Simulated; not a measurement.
# SiC (F-43m): Li_i (void), q = 0

Aim: the structure, spin and electronic states of Li_i (void) in SiC (F-43m) with charge 0. The model is a cell of 54 host atoms with 1 Li put in.

Main program and level: unnamed code; plane-wave PAW DFT, r2SCAN; relaxation and single points of a defect supercell.

## Step 1: Set-up

The cell holds 55 atoms: 27 Si, 27 C and 1 Li. Cell: a = 9.242 Å, b = 9.242 Å, c = 9.242 Å, α = 60.0°, β = 60.0°, γ = 60.0°. It derives from SiC (space group F-43m). Nearest the centre at fractional (0.250, 0.250, 0.917): Li55 at 0.00 Å, Si25 at 1.89 Å, Si7 at 1.89 Å, Si19 at 1.89 Å, Si29 at 1.89 Å, C20 at 2.18 Å, C8 at 2.18 Å, C2 at 2.18 Å.

Known beforehand: the electronic dielectric constant, 7.06, and the static one, 10.43, computed on the host (DFPT, PBEsol, on the r2SCAN cell), and a cell off the functional's own equilibrium shifts the ionic part.

The cell's shortest repeat is 9.2 Å.

Spin is on, and the cell's moment is fixed at 1 μB.

## Step 2: Relaxation, r2SCAN

Random displacements of about 0.05 Å break the site symmetry at the start, so that the relaxation can reach a distorted minimum if there is one. Forces are taken on a 2×2×2 shifted mesh. The electron count is odd, so at least one spin is unpaired; this run locks the moment at 1 μB.

Contents of q0_M1.relax/input.yaml:

```yaml
crystal:
  lattice:
    - [0.0, 6.53488873, 6.53488873]
    - [6.53488873, 0.0, 6.53488873]
    - [6.53488873, 6.53488873, 0.0]
  atoms:
    - { symbol: Si, position: [0.0, 0.0, 0.0] }
    - { symbol: C, position: [0.08333333, 0.08333333, 0.08333333] }
    - { symbol: Si, position: [0.0, 0.0, 0.33333333] }
    - { symbol: C, position: [0.08333333, 0.08333333, 0.41666667] }
    - { symbol: Si, position: [0.0, 0.0, 0.66666667] }
    - { symbol: C, position: [0.08333333, 0.08333333, 0.75] }
    - { symbol: Si, position: [0.0, 0.33333333, 0.0] }
    - { symbol: C, position: [0.08333333, 0.41666667, 0.08333333] }
    - { symbol: Si, position: [0.0, 0.33333333, 0.33333333] }
    - { symbol: C, position: [0.08333333, 0.41666667, 0.41666667] }
    - { symbol: Si, position: [0.0, 0.33333333, 0.66666667] }
    - { symbol: C, position: [0.08333333, 0.41666667, 0.75] }
    - { symbol: Si, position: [0.0, 0.66666667, 0.0] }
    - { symbol: C, position: [0.08333333, 0.75, 0.08333333] }
    - { symbol: Si, position: [0.0, 0.66666667, 0.33333333] }
    - { symbol: C, position: [0.08333333, 0.75, 0.41666667] }
    - { symbol: Si, position: [0.0, 0.66666667, 0.66666667] }
    - { symbol: C, position: [0.08333333, 0.75, 0.75] }
    - { symbol: Si, position: [0.33333333, 0.0, 0.0] }
    - { symbol: C, position: [0.41666667, 0.08333333, 0.08333333] }
    - { symbol: Si, position: [0.33333333, 0.0, 0.33333333] }
    - { symbol: C, position: [0.41666667, 0.08333333, 0.41666667] }
    - { symbol: Si, position: [0.33333333, 0.0, 0.66666667] }
    - { symbol: C, position: [0.41666667, 0.08333333, 0.75] }
    - { symbol: Si, position: [0.33333333, 0.33333333, 0.0] }
    - { symbol: C, position: [0.41666667, 0.41666667, 0.08333333] }
    - { symbol: Si, position: [0.33333333, 0.33333333, 0.33333333] }
    - { symbol: C, position: [0.41666667, 0.41666667, 0.41666667] }
    - { symbol: Si, position: [0.33333333, 0.33333333, 0.66666667] }
    - { symbol: C, position: [0.41666667, 0.41666667, 0.75] }
    - { symbol: Si, position: [0.33333333, 0.66666667, 0.0] }
    - { symbol: C, position: [0.41666667, 0.75, 0.08333333] }
    - { symbol: Si, position: [0.33333333, 0.66666667, 0.33333333] }
    - { symbol: C, position: [0.41666667, 0.75, 0.41666667] }
    - { symbol: Si, position: [0.33333333, 0.66666667, 0.66666667] }
    - { symbol: C, position: [0.41666667, 0.75, 0.75] }
    - { symbol: Si, position: [0.66666667, 0.0, 0.0] }
    - { symbol: C, position: [0.75, 0.08333333, 0.08333333] }
    - { symbol: Si, position: [0.66666667, 0.0, 0.33333333] }
    - { symbol: C, position: [0.75, 0.08333333, 0.41666667] }
    - { symbol: Si, position: [0.66666667, 0.0, 0.66666667] }
    - { symbol: C, position: [0.75, 0.08333333, 0.75] }
    - { symbol: Si, position: [0.66666667, 0.33333333, 0.0] }
    - { symbol: C, position: [0.75, 0.41666667, 0.08333333] }
    - { symbol: Si, position: [0.66666667, 0.33333333, 0.33333333] }
    - { symbol: C, position: [0.75, 0.41666667, 0.41666667] }
    - { symbol: Si, position: [0.66666667, 0.33333333, 0.66666667] }
    - { symbol: C, position: [0.75, 0.41666667, 0.75] }
    - { symbol: Si, position: [0.66666667, 0.66666667, 0.0] }
    - { symbol: C, position: [0.75, 0.75, 0.08333333] }
    - { symbol: Si, position: [0.66666667, 0.66666667, 0.33333333] }
    - { symbol: C, position: [0.75, 0.75, 0.41666667] }
    - { symbol: Si, position: [0.66666667, 0.66666667, 0.66666667] }
    - { symbol: C, position: [0.75, 0.75, 0.75] }
    - { symbol: Li, position: [0.25, 0.25, 0.916667] }
  host:
    repeats: [3, 3, 3]
    atoms:
      - { symbol: Si, position: [0.0, 0.0, 0.0] }
      - { symbol: C, position: [0.25, 0.25, 0.25] }
basis:
  ecutwfc: 500
  xc_grid: 2
hamiltonian:
  xc: r2scan
  pseudopotentials: { kind: paw, paw: { folder: soft_1 } }
kpoints:
  mp_grid: { grid: [2, 2, 2], shift: [0.5, 0.5, 0.5] }
magnetization:
  spin_polarized: true
  initial_magnetization: 1
  spin_locking: { lock_magnetization: hard }
scf:
  occupations: { method: fixed }
  max_iter: 60
output:
  forces: true
  charged_corrections:
    epsilon: 7.06
    static_epsilon: 10.43
    defect_position: [0.25, 0.25, 0.916667]
relax:
  f_tol: 0.02
  max_steps: 80
  random_displacement: { amplitude: 0.05, seed: 3517 }
checkpoint:
  write: "../q0_M1.relax.run"
  compress: false
  write_wavefunctions: true
  write_every: 100000
```

The run is started by

```console
dft run input.yaml --threads 4 --pin off --max-ram 7536MiB --backend cpu --events-out ev --progress --plain --runs-dir out
```

Numbers of over 12 decimals in the logs are rounded to 6 here.

The log of the run:

```text
[... repeated set-up lines and file paths are left out, and long positions are rounded to six places ...]
Warning: This run holds its total moment fixed (magnetization.spin_locking.lock_magnetization: hard) and mixes its density by anderson or broyden (scf.mixing.algorithm, typed or taken by auto). [...]
Engine: dft, aarch64-unknown-linux-gnu
Pseudopotentials: kind: paw
Pseudopotential: Si, paw, valence charge 4, recommended cutoff 500 eV (meta_gga), soft_1/Si.paw
Pseudopotential: C, paw, valence charge 4, recommended cutoff 500 eV (meta_gga), soft_1/C.paw
Pseudopotential: Li, paw, valence charge 3, recommended cutoff 500 eV (meta_gga), soft_1/Li.paw
Functional definition: r2SCAN
  parameter k0 = 0.174
  parameter k1 = 0.065
  parameter a1 = 4.9479
  exchange = r2scan_x(k0 = k0, k1 = k1, a1 = a1)
  correlation = r2scan_c
Crystal: 55 atoms, lattice volume = 558.142 Å³
Basis set: ecut = 500 eV, 14163 PW (Γ), exchange–correlation on 144×144×144 points (8 copies of the dense FFT grid, shifted against one another)
Bands: 165, of which v1, the nominal top of the filled ones, is band 110 counted from 1 (109 counted from 0)
Symmetry: 1 space group operations
k-points: 4 of 8 (time reversal used)
Non-local potential: Si, projectors of the file, l = 0: 2, l = 1: 2, l = 2: 1
Non-local potential: C, projectors of the file, l = 0: 2, l = 1: 2, l = 2: 1
Non-local potential: Li, projectors of the file, l = 0: 3, l = 1: 2, l = 2: 1
PAW form: soft (Blöchl's): semilocal exchange-correlation on the pseudo side does not see the compensation charge
PAW frozen core: Si, regenerated for the run's functional (the file was generated under x = pbe(κ = 0.804, μ = 0.219515), c = pbe(β = 0.066725))
PAW frozen core: C, regenerated for the run's functional (the file was generated under x = pbe(κ = 0.804, μ = 0.219515), c = pbe(β = 0.066725))
PAW one-centre angular grid: Si, 302 points (default); XC on 160 Gauss nodes
PAW one-centre angular grid: C, 302 points (default); XC on 219 of its mesh's 2255 points in the sphere
PAW one-centre angular grid: Li, 302 points (default); XC on 295 of its mesh's 2161 points in the sphere
Initial density: superposition of atomic densities (chi_scale 0.1, normalization cell, long waves kept (reshape's long-wave potential 0.10 eV rms))
Starting moments: Σ|m| = 1 μB on 55 of 55 sites
Initial wavefunctions: pseudopotential atomic-orbital guess
Functional: x = r2scan, c = r2scan; τ floored in thin density (d = 2e-4 eV/Å³)
SCF iter   1: F=—  HF=-24300.771044 eV  |F-HF|=—  |Δ(HF+E_count)|=         —  Δρ=7.20e-2 (↑7.08e-2 ↓7.20e-2)  dr2=1.43e2  dr2_τ=3.73e0  dr2_m=4.73e-3  M=1.000 μB ∫|m|=1.000 μB  β_m=1.20  ethr=3.10e-3  ⟨swp⟩=5.0  Hψ=4622  notcnv=0  defer=396
preconditioner: auto → Resta (q_TF=auto, 2.334 Å⁻¹)  ε∞=3.9  [insulator: Δε(μ)=0.070 eV  Ē_g=13.692 eV  n_scr=112 (ndim 8)  ℏωp=23.2 eV  f_vac=0.000  ε∞_Penn≈3.9]
spin=Collinear: Resta preconditioning applied to the charge; magnetization (m = ρ↑ − ρ↓) channel mixes plain (no charge-response kernel on spin).
SCF iter   2: F=—  HF=-24273.090447 eV  |F-HF|=—  |Δ(HF+E_count)|=    2.77e1  Δρ=4.19e-2 (↑4.18e-2 ↓4.19e-2)  dr2=4.80e1  dr2_τ=1.87e-1  dr2_m=1.32e-4  M=1.000 μB ∫|m|=1.017 μB  β_m=1.20  ethr=3.10e-3  ⟨swp⟩=3.0  Hψ=2314  notcnv=0  defer=424  κ⁻¹=1.0e0(r=1)
SCF iter   3: F=—  HF=-24263.739521 eV  |F-HF|=—  |Δ(HF+E_count)|=    9.35e0  Δρ=1.57e-2 (↑1.57e-2 ↓1.57e-2)  dr2=4.01e0  dr2_τ=1.79e-2  dr2_m=1.11e-4  M=1.000 μB ∫|m|=1.063 μB  β_m=1.20  ethr=3.10e-3  ⟨swp⟩=3.0  Hψ=2093  notcnv=0  defer=419  κ⁻¹=6.3e-2(r=2)
SCF iter   4: F=—  HF=-24264.088723 eV  |F-HF|=—  |Δ(HF+E_count)|=   3.49e-1  Δρ=1.04e-2 (↑1.04e-2 ↓1.04e-2)  dr2=1.37e0  dr2_τ=7.32e-3  dr2_m=3.76e-5  M=1.000 μB ∫|m|=1.052 μB  β_m=1.20  ethr=1.83e-3  ⟨swp⟩=2.9  Hψ=1991  notcnv=0  defer=427  κ⁻¹=3.7e-3(r=3)
SCF iter   5: F=—  HF=-24264.303816 eV  |F-HF|=—  |Δ(HF+E_count)|=   2.15e-1  Δρ=1.20e-3 (↑1.20e-3 ↓1.13e-3)  dr2=2.94e-2  dr2_τ=3.34e-4  dr2_m=9.22e-5  M=1.000 μB ∫|m|=1.029 μB  β_m=1.20  ethr=6.26e-4  ⟨swp⟩=3.0  Hψ=1808  notcnv=0  defer=424  κ⁻¹=1.2e-4(r=4)
SCF iter   6: F=—  HF=-24264.309359 eV  |F-HF|=—  |Δ(HF+E_count)|=   5.54e-3  Δρ=6.80e-4 (↑6.40e-4 ↓6.80e-4)  dr2=8.13e-3  dr2_τ=4.47e-5  dr2_m=4.03e-5  M=1.000 μB ∫|m|=1.038 μB  β_m=1.20  ethr=1.34e-5  ⟨swp⟩=2.0  Hψ=1436  notcnv=0  defer=428  κ⁻¹=3.1e-5(r=5)
SCF iter   7: F=—  HF=-24264.310007 eV  |F-HF|=—  |Δ(HF+E_count)|=   6.48e-4  Δρ=2.82e-4 (↑2.81e-4 ↓2.82e-4)  dr2=9.66e-4  dr2_τ=6.44e-6  dr2_m=8.89e-6  M=1.000 μB ∫|m|=1.039 μB  β_m=1.20  ethr=3.71e-6  ⟨swp⟩=3.0  Hψ=2212  notcnv=0  defer=428  κ⁻¹=6.9e-6(r=6)
SCF iter   8: F=—  HF=-24264.310376 eV  |F-HF|=—  |Δ(HF+E_count)|=   3.69e-4  Δρ=1.46e-4 (↑1.46e-4 ↓1.45e-4)  dr2=3.07e-4  dr2_τ=2.47e-6  dr2_m=2.07e-6  M=1.000 μB ∫|m|=1.036 μB  β_m=1.20  ethr=4.41e-7  ⟨swp⟩=2.0  Hψ=1765  notcnv=0  defer=428  κ⁻¹=2.5e-6(r=7)
SCF iter   9: F=—  HF=-24264.310507 eV  |F-HF|=—  |Δ(HF+E_count)|=   1.31e-4  Δρ=3.50e-5 (↑3.50e-5 ↓3.25e-5)  dr2=1.84e-5  dr2_τ=1.28e-7  dr2_m=9.32e-7  M=1.000 μB ∫|m|=1.035 μB  β_m=1.20  ethr=1.40e-7  ⟨swp⟩=2.0  Hψ=1566  notcnv=0  defer=428  κ⁻¹=3.1e-7(r=8)
SCF iter  10: F=—  HF=-24264.310515 eV  |F-HF|=—  |Δ(HF+E_count)|=   8.00e-6  Δρ=1.71e-5 (↑1.71e-5 ↓1.68e-5)  dr2=5.52e-6  dr2_τ=2.82e-8  dr2_m=4.40e-8  M=1.000 μB ∫|m|=1.036 μB  β_m=1.20  ethr=4.57e-9  ⟨swp⟩=4.0  Hψ=3597  notcnv=0  κ⁻¹=9.9e-8(r=8)
SCF iter  11: F=—  HF=-24264.310515 eV  |F-HF|=—  |Δ(HF+E_count)|=   1.56e-7  Δρ=7.04e-6 (↑7.04e-6 ↓6.54e-6)  dr2=6.94e-7  dr2_τ=6.83e-9  dr2_m=3.20e-8  M=1.000 μB ∫|m|=1.037 μB  β_m=1.20  ethr=2.52e-9  ⟨swp⟩=3.0  Hψ=3072  notcnv=0  κ⁻¹=1.1e-7(r=8)
SCF iter  12: F=-24264.310515 eV  HF=-24264.310515 eV  |F-HF|=8.76e-8  |Δ(HF+E_count)|=   1.87e-7  Δρ=3.70e-6 (↑3.63e-6 ↓3.70e-6)  dr2=2.18e-7  dr2_τ=1.34e-9  dr2_m=1.55e-9  M=1.000 μB ∫|m|=1.036 μB  ethr=3.17e-10  ⟨swp⟩=2.5  Hψ=2470  notcnv=0
SCF 1 converged in 12 iterations: F = -24264.310515 eV  dr2 = 2.18e-7
  greatest PAW one-centre occupation: 1.000 electrons in one spin orbital (limit 2), on the Li atom at site 54 (counted from 0), in its partial waves of l = 0
relax step   1: F+E_penalty+E_count = -24264.31051537 eV  Δ(F+E_penalty+E_count) = +0.000e0 eV  max|allowed force component| = 3.937e0 eV/Å  Δτ_max = 0.0000 Å  (12 SCF iters, dr2 threshold 1.00e-5 eV, accepted)
[... the SCF cycles and remarks between the steps are left out from here to the last step ...]
relax step   2: F+E_penalty+E_count = -24266.71973329 eV  Δ(F+E_penalty+E_count) = -2.409e0 eV  max|allowed force component| = 1.956e0 eV/Å  Δτ_max = 0.0937 Å  (8 SCF iters, dr2 threshold 1.00e-4 eV, accepted)
relax step   3: F+E_penalty+E_count = -24267.37875861 eV  Δ(F+E_penalty+E_count) = -6.590e-1 eV  max|allowed force component| = 6.662e-2 eV/Å  Δτ_max = 0.0760 Å  (6 SCF iters, dr2 threshold 1.00e-4 eV, accepted)
relax step   4: F+E_penalty+E_count = -24267.37808087 eV  Δ(F+E_penalty+E_count) = +6.777e-4 eV  max|allowed force component| = 9.266e-2 eV/Å  Δτ_max = 0.0113 Å  (9 SCF iters, rejected (line search))
relax step   5: F+E_penalty+E_count = -24267.38032601 eV  Δ(F+E_penalty+E_count) = -1.567e-3 eV  max|allowed force component| = 1.403e-2 eV/Å  Δτ_max = 0.0046 Å  (8 SCF iters, accepted)
SCF iter   1: F=—  HF=-24267.380599 eV  |F-HF|=—  |Δ(HF+E_count)|=         —  Δρ=3.50e-5 (↑3.50e-5 ↓3.19e-5)  dr2=2.57e-5  dr2_τ=3.79e-6  dr2_m=7.66e-7  M=1.000 μB ∫|m|=1.036 μB  β_m=1.20  ethr=5.55e-8  ⟨swp⟩=5.5  Hψ=3327  notcnv=0  defer=428
SCF iter   2: F=—  HF=-24267.380383 eV  |F-HF|=—  |Δ(HF+E_count)|=   2.15e-4  Δρ=2.42e-5 (↑2.42e-5 ↓2.25e-5)  dr2=1.33e-5  dr2_τ=1.84e-8  dr2_m=9.40e-8  M=1.000 μB ∫|m|=1.036 μB  β_m=1.20  ethr=1.17e-8  ⟨swp⟩=2.8  Hψ=2196  notcnv=0  defer=396  κ⁻¹=1.0e0(r=1)
SCF iter   3: F=—  HF=-24267.380382 eV  |F-HF|=—  |Δ(HF+E_count)|=   1.17e-6  Δρ=1.25e-5 (↑1.18e-5 ↓1.25e-5)  dr2=3.55e-6  dr2_τ=5.42e-9  dr2_m=3.67e-9  M=1.000 μB ∫|m|=1.036 μB  β_m=1.20  ethr=6.09e-9  ⟨swp⟩=2.0  Hψ=1535  notcnv=0  defer=396  κ⁻¹=2.1e-1(r=2)
SCF iter   4: F=—  HF=-24267.380382 eV  |F-HF|=—  |Δ(HF+E_count)|=   1.28e-7  Δρ=5.67e-6 (↑4.20e-6 ↓5.67e-6)  dr2=5.96e-7  dr2_τ=1.82e-9  dr2_m=7.86e-9  M=1.000 μB ∫|m|=1.036 μB  β_m=1.20  ethr=1.62e-9  ⟨swp⟩=2.6  Hψ=1669  notcnv=0  defer=396  κ⁻¹=2.0e-2(r=3)
SCF iter   5: F=—  HF=-24267.380382 eV  |F-HF|=—  |Δ(HF+E_count)|=   1.31e-7  Δρ=1.89e-6 (↑1.89e-6 ↓1.52e-6)  dr2=5.04e-8  dr2_τ=1.73e-10  dr2_m=1.73e-9  M=1.000 μB ∫|m|=1.036 μB  β_m=1.20  ethr=4.57e-11  ⟨swp⟩=3.0  Hψ=4356  notcnv=0  κ⁻¹=9.0e-4(r=4)
SCF iter   6: F=—  HF=-24267.380382 eV  |F-HF|=—  |Δ(HF+E_count)|=   3.02e-8  Δρ=8.23e-7 (↑8.02e-7 ↓8.23e-7)  dr2=1.13e-8  dr2_τ=5.18e-11  dr2_m=3.43e-10  M=1.000 μB ∫|m|=1.036 μB  β_m=1.20  ethr=2.30e-11  ⟨swp⟩=3.5  Hψ=3084  notcnv=0  κ⁻¹=3.9e-4(r=5)
SCF iter   7: F=-24267.380382 eV  HF=-24267.380382 eV  |F-HF|=2.33e-10  |Δ(HF+E_count)|=   4.55e-9  Δρ=3.69e-7 (↑3.66e-7 ↓3.69e-7)  dr2=2.63e-9  dr2_τ=1.10e-11  dr2_m=2.41e-11  M=1.000 μB ∫|m|=1.036 μB  ethr=5.14e-12  ⟨swp⟩=3.0  Hψ=2878  notcnv=0
SCF 6 converged in 7 iterations: F = -24267.380382 eV  dr2 = 2.63e-9
relax step   6: F+E_penalty+E_count = -24267.38038227 eV  Δ(F+E_penalty+E_count) = -5.626e-5 eV  max|allowed force component| = 9.439e-3 eV/Å  Δτ_max = 0.0010 Å  (7 SCF iters, accepted)
NSCF: frozen V_eff on 4 k-points
the band table was solved once a step of the walk had ended and its energy, with any forces and stress, was formed, with the checks that follow a solve (7830 applications of the Hamiltonian). They found nothing against the state; [...]
iter 1 solved again at ethr=1.21e-12 eV; its pass at ethr=3.10e-3 eV (dr2=2.65e-9 eV) is discarded
SCF iter   1: F=—  HF=-24267.380382 eV  |F-HF|=—  |Δ(HF+E_count)|=         —  Δρ=3.69e-7 (↑3.66e-7 ↓3.69e-7)  dr2=2.64e-9  dr2_τ=1.10e-11  dr2_m=2.33e-11  M=1.000 μB ∫|m|=1.036 μB  β_m=1.20  ethr=1.21e-12  ⟨swp⟩=2.0  Hψ=4341  notcnv=0
SCF iter   2: F=-24267.380382 eV  HF=-24267.380382 eV  |F-HF|=1.75e-10  |Δ(HF+E_count)|=  3.86e-10  Δρ=2.73e-7 (↑2.62e-7 ↓2.73e-7)  dr2=1.38e-9  dr2_τ=4.49e-12  dr2_m=1.25e-12  M=1.000 μB ∫|m|=1.036 μB  ethr=1.20e-12  ⟨swp⟩=2.0  Hψ=1954  notcnv=0
SCF 7 converged in 2 iterations: F = -24267.380382 eV  dr2 = 1.38e-9
NSCF: frozen V_eff on 4 k-points
the band table was solved once a step of the walk had ended and its energy, with any forces and stress, was formed, with the checks that follow a solve (4924 applications of the Hamiltonian). They found nothing against the state; [...]
SCF converged after 2 iterations
Stability not checked: this state was not tested for a lower state beside it, because the mixer in use, unlike msr1, does not test its closes by its own steps (another_mixer; see scf.mixing.algorithm and scf.lower_state_search)
Magnetization: 1.0000 μB (110.0000 up, 109.0000 down)
Absolute magnetization: 1.0404 μB (∫|ρ↑−ρ↓|, with the PAW one-centre terms)
Spin contamination: 0.0009 ħ² per cell (⟨S²⟩ above its minimum at these occupations)
Per-site moments (μB) at R_I (Å): [(0.0043359, 0.775829), (0.00217749, 0.783203), (0.00435891, 0.776514), [... 52 left out ...]
Free energy (F): -24267.380382 eV
Harris-Foulkes:  -24267.380382 eV  (|F-HF|=1.75e-10)
Internal energy: -24267.380382 eV  (E = F + TS)
E sigma→0 (E₀):  -24267.380382 eV
Fermi energy:    11.901651 (↑ 12.091408, ↓ 9.358402) eV
--- Per-component energies (eV) ---
  E_band       = 637.958120
  E_kinetic    = 3639.767156
  E_local      = -2655.327780  (includes V_loc(G=0)·N_el)
  E_nonlocal   = 1170.579894
  E_hartree    = 904.364955
  E_xc         = -2751.884249
  E_vxc        = -3199.655732  (∫ρ·V_xc dr)
  E_paw        = -16763.593334  (= ΣΔE_a)
  E_vpaw       = -275.182968  (= ΣTr[D̂ρ^β])
  E_aug_tail   = 0.000542  (compensation charges beyond the density's cutoff)
  E_vtau       = 149.047107  (kinetic-family band-sum trace: ∫τ·v_τ [+ j·A + Jᵃ·Aᵃ] dr)
  E_ewald      = -7808.554977
  E_core_change = -2.732589  (= ΣΔE_core)
  E_smearing   = -0.000000  (= −TS)
  E_closure    = 0.000000  (closes the sum)
  Σ components = -24267.380382   (vs F -24267.380382, Δ=0.00e0)
--- Forces (eV/Å), atoms counted from 1 ---
  atom   1  Si    -0.00051657    -0.00065590    -0.00129019
  atom   2  C     -0.00035696     0.00000443     0.00171759
  [... 4 atoms left out ...]
  atom   7  Si    -0.00416107     0.00293129    -0.00480364
  atom   8  C      0.00065570    -0.00237562     0.00030040
  [... 10 atoms left out ...]
  atom  19  Si    -0.00168410     0.00073540     0.00273565
  atom  20  C      0.00105173    -0.00305889    -0.00077977
  [... 3 atoms left out ...]
  atom  24  C      0.00141314    -0.00093643     0.00000380
  atom  25  Si    -0.00673216     0.00481413    -0.00189907
  [... 3 atoms left out ...]
  atom  29  Si     0.00319731    -0.00454167    -0.00273482
  atom  30  C     -0.00057799     0.00007599    -0.00296109
  [... 24 atoms left out ...]
  atom  55  Li     0.00030762     0.00223854     0.00951044
  max |Σ_I F_I| component: 4.06e-3 eV/Å
--- Band table (eV; the first three rows and the last of 8) ---
  k-point 0 ↑: bands = ["-37.9927", "-6.6273", "-5.5428", "-4.8723", [... 157 left out ...] "18.3237", "18.3261", "18.4486", "18.6871"]
  k-point 1 ↑: bands = ["-37.9927", "-6.2663", "-5.8915", "-5.5274", [... 157 left out ...] "18.0805", "18.1414", "18.1920", "18.3798"]
  [... further k-points left out ...]
--- Relaxed structure (6 steps of the walk, 5 accepted, 0 SCFs on fresh bases) ---
  F+E_penalty+E_count = -24267.38038227 eV   max|allowed force component| = 9.439e-3 eV/Å
  atoms:
    - { symbol: Si, position: [-0.000140, -0.000256, -0.000418] }
    - { symbol: C, position: [0.084330, 0.084384, 0.082325] }
    [... 4 atoms left out ...]
    - { symbol: Si, position: [-0.018850, 0.339709, 0.005976] }
    - { symbol: C, position: [0.084579, 0.414735, 0.082459] }
    [... 10 atoms left out ...]
    - { symbol: Si, position: [0.338783, -0.019240, 0.007224] }
    - { symbol: C, position: [0.415252, 0.084215, 0.082284] }
    [... 3 atoms left out ...]
    - { symbol: C, position: [0.415139, 0.083937, 0.751957] }
    - { symbol: Si, position: [0.339300, 0.339050, 0.006512] }
    [... 3 atoms left out ...]
    - { symbol: Si, position: [0.340064, 0.338374, 0.648416] }
    - { symbol: C, position: [0.415117, 0.414894, 0.751771] }
    [... 24 atoms left out ...]
    - { symbol: Li, position: [0.249691, 0.249301, 0.917097] }
```

Run time: 6.4 min. Hardware: 4 threads of Arm Neoverse V1, shared host; peak memory 3.3 GiB; 25 min of CPU time.

Step by step:

```tsv
step	energy less that of the first step (eV)	largest force component (eV/Å)
1	0.0000	3.9370
2	-2.4092	1.9559
3	-3.0682	0.0666
4	-3.0676	0.0927
5	-3.0698	0.0140
6	-3.0699	0.0094
```

Relaxation step 4 was tried and not accepted.

The atoms that moved most (Å, from the sites as typed, ahead of the random displacement, the mean shift of all atoms taken out):

```tsv
atom	dx	dy	dz	length
Si19	-0.077	0.082	-0.085	0.141
Si7	0.082	-0.085	-0.077	0.141
Si29	-0.085	-0.077	0.082	0.141
Si25	0.081	0.080	0.081	0.140
C26	0.032	0.033	0.032	0.056
C32	-0.034	0.033	-0.031	0.056
C44	0.032	-0.031	-0.033	0.056
C28	-0.031	-0.033	0.032	0.055
```

The largest force component ends at 0.0094 eV/Å, within the tolerance of 0.02 eV/Å. The energy fell by 3.07 eV, counted from the randomly displaced start.

Neighbours of Li55 at the end:

```tsv
atom	distance (Å)
Si19	2.026
Si7	2.026
Si29	2.027
Si25	2.028
C2	2.158
C12	2.160
C24	2.160
C20	2.161
C8	2.162
C30	2.163
```

(Part 1 of 2 ends here.)

[Logs are printed without paths, hosts, clocks, repeated set-up lines and the standing remarks that a program may print on its own settings, such as how far it seeks lower states.]

[Hosts, paths, dates, database ids (printed as entryN), source tags and the programs' standing remarks are cut or masked in the printed files.]

[A defect's name tells the site on which it was built; relaxed atoms can leave that site.]

[For some hosts the program warned that the k-mesh of the response run may be too coarse for force constants and the static dielectric constant; such warnings are not shown here.]
